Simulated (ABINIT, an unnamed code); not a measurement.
# A GW chain in ABINIT: MgF2 (Sellaite), part 2 of 3

How does a plane-wave GW calculation on MgF2 (Sellaite) run from the first input to the gap?

ABINIT 10.8.3; PBEsol and many-body steps on it, plane waves. Known limits of the many-body steps: not at the basis limit; coarse k mesh.

So far. Step 2 (Ground state): The gap is direct, at Γ.

### 3. Bands along the symmetry lines

Level of this step: DFT, PBEsol, plane waves, norm-conserving pseudopotentials (ABINIT).

The cheap functional maps the bands first; the places of the edges decide which points the dearer methods must see.

run.abi

```
acell 3*1.0 Angstrom
rprim 
  4.625000000000 0.000000000000 0.000000000000
  0.000000000000 4.625000000000 0.000000000000
  0.000000000000 0.000000000000 3.052000000000
ntypat 2
znucl 12 9
natom 6
typat 1 1 2 2 2 2
xred 
  0.000000000000 0.000000000000 0.000000000000
  0.500000000000 0.500000000000 0.500000000000
  0.303000000000 0.303000000000 0.000000000000
  0.197000000000 0.803000000000 0.500000000000
  0.697000000000 0.697000000000 0.000000000000
  0.803000000000 0.197000000000 0.500000000000
pp_dirpath "pseudos"
pseudos "Mg.upf, F.upf"
ecut 38
iscf -2
irdden 1
kptopt 0
nkpt 75
kpt 
  0.00000000 0.00000000 0.00000000
  0.00000000 0.06250000 0.00000000
  0.00000000 0.12500000 0.00000000
  0.00000000 0.18750000 0.00000000
  0.00000000 0.25000000 0.00000000
  0.00000000 0.31250000 0.00000000
  0.00000000 0.37500000 0.00000000
  0.00000000 0.43750000 0.00000000
  0.00000000 0.50000000 0.00000000
  0.06250000 0.50000000 0.00000000
  0.12500000 0.50000000 0.00000000
  0.18750000 0.50000000 0.00000000
  0.25000000 0.50000000 0.00000000
  0.31250000 0.50000000 0.00000000
  0.37500000 0.50000000 0.00000000
  0.43750000 0.50000000 0.00000000
  0.50000000 0.50000000 0.00000000
  0.43750000 0.43750000 0.00000000
  0.37500000 0.37500000 0.00000000
  0.31250000 0.31250000 0.00000000
  0.25000000 0.25000000 0.00000000
  0.18750000 0.18750000 0.00000000
  0.12500000 0.12500000 0.00000000
  0.06250000 0.06250000 0.00000000
  0.00000000 0.00000000 0.00000000
  0.00000000 0.00000000 0.06250000
  0.00000000 0.00000000 0.12500000
  0.00000000 0.00000000 0.18750000
  0.00000000 0.00000000 0.25000000
  0.00000000 0.00000000 0.31250000
  0.00000000 0.00000000 0.37500000
  0.00000000 0.00000000 0.43750000
  0.00000000 0.00000000 0.50000000
  0.00000000 0.06250000 0.50000000
  0.00000000 0.12500000 0.50000000
  0.00000000 0.18750000 0.50000000
  0.00000000 0.25000000 0.50000000
  0.00000000 0.31250000 0.50000000
  0.00000000 0.37500000 0.50000000
  0.00000000 0.43750000 0.50000000
  0.00000000 0.50000000 0.50000000
  0.06250000 0.50000000 0.50000000
  0.12500000 0.50000000 0.50000000
  0.18750000 0.50000000 0.50000000
  0.25000000 0.50000000 0.50000000
  0.31250000 0.50000000 0.50000000
  0.37500000 0.50000000 0.50000000
  0.43750000 0.50000000 0.50000000
  0.50000000 0.50000000 0.50000000
  0.43750000 0.43750000 0.50000000
  0.37500000 0.37500000 0.50000000
  0.31250000 0.31250000 0.50000000
  0.25000000 0.25000000 0.50000000
  0.18750000 0.18750000 0.50000000
  0.12500000 0.12500000 0.50000000
  0.06250000 0.06250000 0.50000000
  0.00000000 0.00000000 0.50000000
  0.00000000 0.50000000 0.00000000
  0.00000000 0.50000000 0.06250000
  0.00000000 0.50000000 0.12500000
  0.00000000 0.50000000 0.18750000
  0.00000000 0.50000000 0.25000000
  0.00000000 0.50000000 0.31250000
  0.00000000 0.50000000 0.37500000
  0.00000000 0.50000000 0.43750000
  0.00000000 0.50000000 0.50000000
  0.50000000 0.50000000 0.00000000
  0.50000000 0.50000000 0.06250000
  0.50000000 0.50000000 0.12500000
  0.50000000 0.50000000 0.18750000
  0.50000000 0.50000000 0.25000000
  0.50000000 0.50000000 0.31250000
  0.50000000 0.50000000 0.37500000
  0.50000000 0.50000000 0.43750000
  0.50000000 0.50000000 0.50000000
istwfk *1
nband 31
nbdbuf 2
tolwfr 1e-08
nstep 40
prtwf 0
prtvol 0
indata_prefix "in"
outdata_prefix "out"
tmpdata_prefix "tmp"
```

Run with:

```
$ OMP_NUM_THREADS=1 mpirun -n 4 abinit run.abi > log
```

Numbers of over 12 decimals in the logs are rounded to 6 here.

The program printed:

```text
.Version 10.8.3 of ABINIT. v10.8.2 released Aug 2026.

 Symmetries : space group P4_2/m n m (#136); Bravais tP (primitive tetrag.)
[... echo of the input left out ...]
== DATASET  1 ==================================================================
-   mpi_nproc: 4, omp_nthreads: 1 (-1 if OMP is not activated)

--- !DatasetInfo
iteration_state: {dtset: 1, }
dimensions: {natom: 6, nkpt: 75, mband: 31, nsppol: 1, nspinor: 1, nspden: 1, mpw: 4968, }
cutoff_energies: {ecut:  38.0, pawecutdg:  -1.0, }
electrons: {nelect:   4.80000000E+01, charge:   0.00000000E+00, occopt:   1.00000000E+00, tsmear:   1.00000000E-02, }

 Real(R)+Recip(G) space primitive vectors, cartesian coordinates (Bohr,Bohr^-1):
 R(1)=  8.7399833  0.0000000  0.0000000  G(1)=  0.1144167  0.0000000  0.0000000
 R(2)=  0.0000000  8.7399833  0.0000000  G(2)=  0.0000000  0.1144167  0.0000000
 R(3)=  0.0000000  0.0000000  5.7674441  G(3)=  0.0000000  0.0000000  0.1733870
 Unit cell volume ucvol=  4.4055954E+02 bohr^3
 Angles (23,13,12)=  9.00000000E+01  9.00000000E+01  9.00000000E+01 degrees

 getcut: wavevector=  0.0000  0.0000  0.0000  ngfft=  50  50  36
         ecut(hartree)=     38.000   => boxcut(ratio)=   2.06159

--- Pseudopotential description ------------------------------------------------
- Mg Generated using ONCVPSP code by D. R. Hamann
- 12.00000  10.00000  180301                  znucl, zion, pspdat
12 -116133 1 -1 1510                          pspcod,pspxc,lmax,lloc,mmax
     nproj     2     2     0
  pspatm : epsatm=    9.18226799
         --- l  ekb(1:nproj) -->
             0    2.230603   -0.826587
             1   -6.503151   -2.501445
 pspatm: atomic psp has been read  and splines computed

- F Generated using ONCVPSP code by D. R. Hamann
-  9.00000   7.00000  180301                  znucl, zion, pspdat
12 -116133 2 -1 832                           pspcod,pspxc,lmax,lloc,mmax
     nproj     2     2     1
  pspatm : epsatm=    4.89824381
         --- l  ekb(1:nproj) -->
             0    6.506434    1.065875
[...]
2   -2.394754
 pspatm: atomic psp has been read  and splines computed

--------------------------------------------------------------------------------

================================================================================
 prteigrs : about to open file out_EIG
 Non-SCF case, kpt    1 (  0.00000  0.00000  0.00000), residuals and eigenvalues=
  7.86E-09  3.21E-09  2.26E-09  5.25E-09  1.88E-09  4.02E-09  8.43E-09  7.72E-10
  3.38E-09  1.44E-09  5.65E-09  3.11E-09  2.16E-09  4.44E-09  3.97E-09  6.35E-09
  4.91E-09  3.08E-09  1.65E-09  5.09E-09  1.96E-09  2.15E-09  3.62E-09  2.16E-09
  1.67E-09  4.37E-09  7.17E-09  3.61E-09  5.52E-09  2.67E-06  5.25E-09
 -2.5918E+00 -2.5917E+00 -1.3785E+00 -1.3785E+00 -1.3775E+00 -1.3775E+00
 -1.3774E+00 -1.3772E+00 -7.5688E-01 -7.2571E-01 -7.2571E-01 -7.2328E-01
[...]
-5.2913E-02 -5.2913E-02 -2.3187E-02 -2.3187E-02 -1.8662E-02 -1.8662E-02
  4.8321E-01  4.8321E-01  4.8361E-01  4.8361E-01  5.2988E-01  5.3035E-01
  5.4701E-01

--- !ResultsGS
iteration_state: {dtset: 1, }
comment   : Summary of ground state results
lattice_vectors:
- [  8.7399833,   0.0000000,   0.0000000, ]
- [  0.0000000,   8.7399833,   0.0000000, ]
- [  0.0000000,   0.0000000,   5.7674441, ]
lattice_lengths: [   8.73998,    8.73998,    5.76744, ]
lattice_angles: [ 90.000,  90.000,  90.000, ] # degrees, (23, 13, 12)
lattice_volume:   4.4055954E+02
convergence: {deltae:  0.000E+00, res2:  0.000E+00, residm:  9.932E-09, diffor:  0.000E+00, }
etotal    :  -2.17283944E+02
entropy   :   0.00000000E+00
fermie    :  -7.56472156E-04
cartesian_stress_tensor: null
pressure_GPa: null
xred      :
- [  0.0000E+00,   0.0000E+00,   0.0000E+00, Mg]
- [  5.0000E-01,   5.0000E-01,   5.0000E-01, Mg]
- [  3.0300E-01,   3.0300E-01,   0.0000E+00,  F]
- [  1.9700E-01,   8.0300E-01,   5.0000E-01,  F]
- [  6.9700E-01,   6.9700E-01,   0.0000E+00,  F]
- [  8.0300E-01,   1.9700E-01,   5.0000E-01,  F]
cartesian_forces: null
force_length_stats: {min: null, max: null, mean: null, }

 Integrated electronic density in atomic spheres:
 ------------------------------------------------
 Atom  Sphere_radius  Integrated_density
[...]
================================================================================

 ----iterations are completed or convergence reached----

 Mean square residual over all n,k,spin=   44.788E-10; max=  99.319E-10
 reduced coordinates (array xred) for    6 atoms
[...]
0.697000000000      0.697000000000      0.000000000000
       0.803000000000      0.197000000000      0.500000000000

 cartesian coordinates (angstrom) at end:
    1      0.000000     0.000000     0.000000
    2      2.312500     2.312500     1.526000
    3      1.401375     1.401375     0.000000
    4      0.911125     3.713875     1.526000
    5      3.223625     3.223625     0.000000
    6      3.713875     0.911125     1.526000
 length scales=  1.889726125908  1.889726125908  1.889726125908 bohr
              =  1.000000000000  1.000000000000  1.000000000000 angstroms
 prteigrs : about to open file out_EIG
 Eigenvalues (hartree) for nkpt=  75  k points:
 kpt#   1, nband= 31, wtk=  1.00000, kpt=  0.0000  0.0000  0.0000 (reduced coord)
[...]
kpt#   2, nband= 31, wtk=  1.00000, kpt=  0.0000  0.0625  0.0000 (reduced coord)
[...]
kpt#   3, nband= 31, wtk=  1.00000, kpt=  0.0000  0.1250  0.0000 (reduced coord)
[...]
kpt#  74, nband= 31, wtk=  1.00000, kpt=  0.5000  0.5000  0.4375 (reduced coord)
[...]
0.47742    0.47742    0.47959    0.47959    0.53708    0.53763    0.55132
 kpt#  75, nband= 31, wtk=  1.00000, kpt=  0.5000  0.5000  0.5000 (reduced coord)
[...]
-0.73145   -0.73145   -0.72502   -0.72502   -0.14040   -0.14040   -0.11317   -0.11317
  -0.05532   -0.05532   -0.05291   -0.05291   -0.02319   -0.02319   -0.01866   -0.01866
   0.48321    0.48321    0.48361    0.48361    0.52988    0.53035    0.54701

== END DATASET(S) ==============================================================
================================================================================

 -outvars: echo values of variables after computation  --------
            nband          31
             nkpt          75
          spgroup         136
 [... the other variables as echoed above ...]

 Calculation completed.
```

Numbers from this step:

| Quantity | Value |
| --- | --- |
| gap | 6.970 eV |
| k of the valence top | 0, 0, 0 |
| k of the conduction bottom | 0, 0, 0 |
| least direct gap | 6.970 eV |

The gap is 6.970 eV, as in the run before at this level.

The electronic bands at the labelled points (eV, zero at the top of the highest filled band):

| point | band 21 | band 22 | band 23 | band 24 | band 25 | band 26 | band 27 | band 28 |
| --- | --- | --- | --- | --- | --- | --- | --- | --- |
| Γ | -0.74 | -0.33 | -0.33 | 0.00 | 6.97 | 12.09 | 12.09 | 13.61 |
| halfway | -0.84 | -0.82 | -0.37 | -0.15 | 7.72 | 11.12 | 12.48 | 13.75 |
| X | -0.99 | -0.99 | -0.38 | -0.38 | 9.37 | 9.37 | 13.35 | 13.35 |
| halfway | -1.08 | -1.08 | -0.52 | -0.52 | 9.87 | 9.87 | 12.57 | 12.57 |
| M | -0.97 | -0.97 | -0.78 | -0.78 | 11.10 | 11.10 | 11.15 | 11.15 |
| halfway | -1.08 | -0.90 | -0.50 | -0.28 | 8.36 | 11.51 | 11.56 | 13.58 |
| Γ | -0.74 | -0.33 | -0.33 | 0.00 | 6.97 | 12.09 | 12.09 | 13.61 |
| halfway | -1.63 | -0.53 | -0.53 | -0.31 | 8.61 | 13.32 | 13.32 | 13.89 |
| Z | -1.16 | -1.16 | -0.86 | -0.86 | 11.69 | 11.69 | 14.78 | 14.78 |
| halfway | -0.95 | -0.95 | -0.77 | -0.77 | 11.98 | 11.98 | 14.31 | 14.31 |
| R | -0.74 | -0.74 | -0.67 | -0.67 | 12.59 | 12.59 | 13.33 | 13.33 |
| halfway | -0.72 | -0.72 | -0.58 | -0.58 | 12.74 | 12.74 | 13.35 | 13.35 |
| A | -0.61 | -0.61 | -0.49 | -0.49 | 13.17 | 13.17 | 13.18 | 13.18 |
| halfway | -0.88 | -0.77 | -0.71 | -0.70 | 12.16 | 12.26 | 14.08 | 14.39 |
| Z | -1.16 | -1.16 | -0.86 | -0.86 | 11.69 | 11.69 | 14.78 | 14.78 |
| jump to X | -0.99 | -0.99 | -0.38 | -0.38 | 9.37 | 9.37 | 13.35 | 13.35 |
| halfway | -0.93 | -0.93 | -0.48 | -0.48 | 10.54 | 10.54 | 14.41 | 14.41 |
| R | -0.74 | -0.74 | -0.67 | -0.67 | 12.59 | 12.59 | 13.33 | 13.33 |
| jump to M | -0.97 | -0.97 | -0.78 | -0.78 | 11.10 | 11.10 | 11.15 | 11.15 |
| halfway | -0.69 | -0.69 | -0.64 | -0.64 | 11.95 | 11.95 | 12.05 | 12.05 |
| A | -0.61 | -0.61 | -0.49 | -0.49 | 13.17 | 13.17 | 13.18 | 13.18 |

### 4. Empty states on the mesh, 2×2×4 mesh, 60 bands

The sums over transitions need many empty states on a uniform mesh; this step solves for them.

run.abi

```
acell 3*1.0 Angstrom
rprim 
  4.625000000000 0.000000000000 0.000000000000
  0.000000000000 4.625000000000 0.000000000000
  0.000000000000 0.000000000000 3.052000000000
ntypat 2
znucl 12 9
natom 6
typat 1 1 2 2 2 2
xred 
  0.000000000000 0.000000000000 0.000000000000
  0.500000000000 0.500000000000 0.500000000000
  0.303000000000 0.303000000000 0.000000000000
  0.197000000000 0.803000000000 0.500000000000
  0.697000000000 0.697000000000 0.000000000000
  0.803000000000 0.197000000000 0.500000000000
pp_dirpath "pseudos"
pseudos "Mg.upf, F.upf"
ecut 38
ngkpt 2 2 4
nshiftk 1
shiftk 0 0 0
kptopt 1
chksymbreak 0
iscf -2
irdden 1
istwfk *1
nband 60
nbdbuf 4
tolwfr 1e-09
nstep 60
prtvol 0
indata_prefix "in"
outdata_prefix "out"
tmpdata_prefix "tmp"
```

The program printed:

```text
.Version 10.8.3 of ABINIT. v10.8.2 released Aug 2026.

 Symmetries : space group P4_2/m n m (#136); Bravais tP (primitive tetrag.)
[... echo of the input left out ...]
== DATASET  1 ==================================================================
-   mpi_nproc: 4, omp_nthreads: 1 (-1 if OMP is not activated)

--- !DatasetInfo
iteration_state: {dtset: 1, }
dimensions: {natom: 6, nkpt: 9, mband: 60, nsppol: 1, nspinor: 1, nspden: 1, mpw: 4960, }
cutoff_energies: {ecut:  38.0, pawecutdg:  -1.0, }
electrons: {nelect:   4.80000000E+01, charge:   0.00000000E+00, occopt:   1.00000000E+00, tsmear:   1.00000000E-02, }

 Real(R)+Recip(G) space primitive vectors, cartesian coordinates (Bohr,Bohr^-1):
 R(1)=  8.7399833  0.0000000  0.0000000  G(1)=  0.1144167  0.0000000  0.0000000
 R(2)=  0.0000000  8.7399833  0.0000000  G(2)=  0.0000000  0.1144167  0.0000000
 R(3)=  0.0000000  0.0000000  5.7674441  G(3)=  0.0000000  0.0000000  0.1733870
 Unit cell volume ucvol=  4.4055954E+02 bohr^3
 Angles (23,13,12)=  9.00000000E+01  9.00000000E+01  9.00000000E+01 degrees

 getcut: wavevector=  0.0000  0.0000  0.0000  ngfft=  50  50  36
         ecut(hartree)=     38.000   => boxcut(ratio)=   2.06159

--- Pseudopotential description ------------------------------------------------
- Mg Generated using ONCVPSP code by D. R. Hamann
- 12.00000  10.00000  180301                  znucl, zion, pspdat
12 -116133 1 -1 1510                          pspcod,pspxc,lmax,lloc,mmax
     nproj     2     2     0
  pspatm : epsatm=    9.18226799
         --- l  ekb(1:nproj) -->
             0    2.230603   -0.826587
             1   -6.503151   -2.501445
 pspatm: atomic psp has been read  and splines computed

- F Generated using ONCVPSP code by D. R. Hamann
-  9.00000   7.00000  180301                  znucl, zion, pspdat
12 -116133 2 -1 832                           pspcod,pspxc,lmax,lloc,mmax
     nproj     2     2     1
  pspatm : epsatm=    4.89824381
         --- l  ekb(1:nproj) -->
             0    6.506434    1.065875
[...]
2   -2.394754
 pspatm: atomic psp has been read  and splines computed

--------------------------------------------------------------------------------

================================================================================
 prteigrs : about to open file out_EIG
 Non-SCF case, kpt    1 (  0.00000  0.00000  0.00000), residuals and eigenvalues=
  4.67E-10  8.12E-10  7.97E-11  7.84E-10  1.53E-10  4.36E-10  6.30E-11  8.05E-11
  2.21E-10  4.14E-10  6.63E-10  8.09E-10  2.01E-10  1.45E-10  1.48E-10  1.31E-10
  3.88E-10  1.34E-10  1.12E-10  2.93E-10  1.90E-10  1.45E-10  4.71E-10  1.64E-10
[...]
2.93E-07  2.03E-09  1.49E-05  8.14E-05
 -2.5918E+00 -2.5917E+00 -1.3785E+00 -1.3785E+00 -1.3775E+00 -1.3775E+00
 -1.3774E+00 -1.3772E+00 -7.5688E-01 -7.2571E-01 -7.2571E-01 -7.2328E-01
 -1.5222E-01 -9.3456E-02 -7.8472E-02 -7.8472E-02 -7.1375E-02 -7.0402E-02
[...]
1.0679E+00  1.0777E+00  1.1391E+00  1.1759E+00  1.2128E+00  1.2128E+00
  1.2324E+00  1.3851E+00  1.3851E+00  1.4063E+00  1.4064E+00  1.4246E+00
 prteigrs : prtvol=0 or 1, do not print more k-points.

--- !ResultsGS
iteration_state: {dtset: 1, }
comment   : Summary of ground state results
lattice_vectors:
- [  8.7399833,   0.0000000,   0.0000000, ]
- [  0.0000000,   8.7399833,   0.0000000, ]
- [  0.0000000,   0.0000000,   5.7674441, ]
lattice_lengths: [   8.73998,    8.73998,    5.76744, ]
lattice_angles: [ 90.000,  90.000,  90.000, ] # degrees, (23, 13, 12)
lattice_volume:   4.4055954E+02
convergence: {deltae:  0.000E+00, res2:  0.000E+00, residm:  9.912E-10, diffor:  0.000E+00, }
etotal    :  -2.17283944E+02
entropy   :   0.00000000E+00
fermie    :  -7.56472156E-04
cartesian_stress_tensor: null
pressure_GPa: null
xred      :
- [  0.0000E+00,   0.0000E+00,   0.0000E+00, Mg]
- [  5.0000E-01,   5.0000E-01,   5.0000E-01, Mg]
- [  3.0300E-01,   3.0300E-01,   0.0000E+00,  F]
- [  1.9700E-01,   8.0300E-01,   5.0000E-01,  F]
- [  6.9700E-01,   6.9700E-01,   0.0000E+00,  F]
- [  8.0300E-01,   1.9700E-01,   5.0000E-01,  F]
cartesian_forces: null
force_length_stats: {min: null, max: null, mean: null, }

 Integrated electronic density in atomic spheres:
 ------------------------------------------------
 Atom  Sphere_radius  Integrated_density
[...]
================================================================================

 ----iterations are completed or convergence reached----

 Mean square residual over all n,k,spin=   37.698E-11; max=  99.115E-11
 reduced coordinates (array xred) for    6 atoms
[...]
0.697000000000      0.697000000000      0.000000000000
       0.803000000000      0.197000000000      0.500000000000

 cartesian coordinates (angstrom) at end:
    1      0.000000     0.000000     0.000000
    2      2.312500     2.312500     1.526000
[...]
6      3.713875     0.911125     1.526000
 length scales=  1.889726125908  1.889726125908  1.889726125908 bohr
              =  1.000000000000  1.000000000000  1.000000000000 angstroms
 prteigrs : about to open file out_EIG
 Eigenvalues (hartree) for nkpt=   9  k points:
 kpt#   1, nband= 60, wtk=  0.06250, kpt=  0.0000  0.0000  0.0000 (reduced coord)
[...]
0.90621    0.98316    0.98316    1.02783    1.02783    1.03474    1.05470    1.06794
   1.06794    1.07769    1.13907    1.17586    1.21284    1.21284    1.23243    1.38511
   1.38511    1.40634    1.40637    1.42464
 prteigrs : prtvol=0 or 1, do not print more k-points.

== END DATASET(S) ==============================================================
================================================================================

 -outvars: echo values of variables after computation  --------
            nband          60
             nkpt           9
          spgroup         136
 [... the other variables as echoed above ...]

 Calculation completed.
```

Numbers from this step:

```yaml
gap: 6.970 eV
k_of_the_valence_top: 0, 0, 0
k_of_the_conduction_bottom: 0, 0, 0
least_direct_gap: 6.970 eV
k_points_computed: 9
lowest_point_of_the_top_converged_band_above_the_valence_top: 34.21 eV
```

On this mesh the gap is 6.970 eV.

(Continued in part 3 of 3.)

[Paths, hosts, dates, memory and timing lines, banners, echoed tables and standing remarks are left out of the program output.]

[Logs are printed without paths, hosts, clocks, repeated set-up lines and the standing remarks that a program may print on its own settings, such as how far it seeks lower states.]

[Runs of the session that timed out or met a known fault of the program may be left out.]

[Hosts, paths, dates, database ids (printed as entryN), source tags and the programs' standing remarks are cut or masked in the printed files.]

[G0W0 gaps are taken among the corrected bands and points alone; a level outside them can change the order at an edge.]

[Where the unnamed code stands beside ABINIT at settings called matched, ABINIT's density can come from a denser mesh and the files from another edition; pairs whose starting gaps differed by over 0.03 eV were left out, so agreement reads better than it is.]
